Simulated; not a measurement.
Wanted: a high index at 1550 nm with the onset over 1.2 eV, as computed with an electronic-structure code, r2SCAN, independent particles, without spin-orbit coupling.

**Question.** Which candidate fits best?
A. HfSiO4 (I4_1/amd)
B. AgCl (Fm-3m)
C. BAs (F-43m)
D. RbBr (Fm-3m)
E. SnSe (Pnma)

**Answer.** E. SnSe: onset 1.33 eV, n(1550 nm) = 4.01, ε∞ 14.80/19.34/17.48; AgCl: onset 3.90 eV, n(1550 nm) = 2.21, ε∞ 4.82; RbBr: onset 4.97 eV, n(1550 nm) = 1.63, ε∞ 2.64; BAs: onset 3.44 eV, n(1550 nm) = 3.08, ε∞ 9.31; HfSiO4: onset 6.39 eV, n(1550 nm) = 1.92, ε∞ 3.66/3.88. Onset means α over 10⁴ cm⁻¹ along the first axis, or the direct gap if that lies higher, at a semilocal gap, which is as a rule too small; an indirect gap lets a real crystal absorb weakly lower down.

Wall times in the study that this comes from, which may hold more runs than are used here, on shared hosts:

| run | level | formula | atoms | k-mesh | cutoff | dense mesh | hardware | wall time |
| --- | --- | --- | --- | --- | --- | --- | --- | --- |
| SCF and bands | PBE | AgCl | 2 | 7×7×7 | 420 eV | – | 4 threads of Intel Xeon Platinum 8488C (Sapphire Rapids) | 6.6 s |
| SCF and optical response | r2SCAN | AgCl | 2 | 7×7×7 | 500 eV | 8×8×8 | 4 threads of Intel Xeon Platinum 8488C (Sapphire Rapids) | 5.9 s |
| SCF and bands | PBE | RbBr | 2 | 6×6×6 | 420 eV | – | 4 threads of Intel Xeon 6975P-C (Granite Rapids) | 0.54 s |
| SCF and optical response | r2SCAN | RbBr | 2 | 6×6×6 | 500 eV | 8×8×8 | 4 threads of Intel Xeon 6975P-C (Granite Rapids) | 5.5 s |
| SCF and optical response | r2SCAN | SnSe | 8 | 2×5×5 | 500 eV | 2×6×6 | 4 threads of Arm Neoverse V1 | 5.6 min |
| SCF and bands | PBE | BAs | 2 | 8×8×8 | 420 eV | – | 4 threads of Arm Neoverse V2 | 1.2 s |
| SCF and optical response | r2SCAN | BAs | 2 | 8×8×8 | 500 eV | 12×12×12 | 4 threads of Arm Neoverse V2 | 9.5 s |
| SCF and bands | PBE | HfSiO4 | 12 | 5×5×5 | 420 eV | – | 4 threads of Arm Neoverse V2 | 6.9 s |
| SCF and optical response | r2SCAN | HfSiO4 | 12 | 5×5×5 | 500 eV | 5×5×5 | 4 threads of Arm Neoverse V2 | 92 s |
| SCF and bands | PBE | SnSe | 8 | 2×5×5 | 420 eV | – | 4 threads of Arm Neoverse V1 | 13 s |
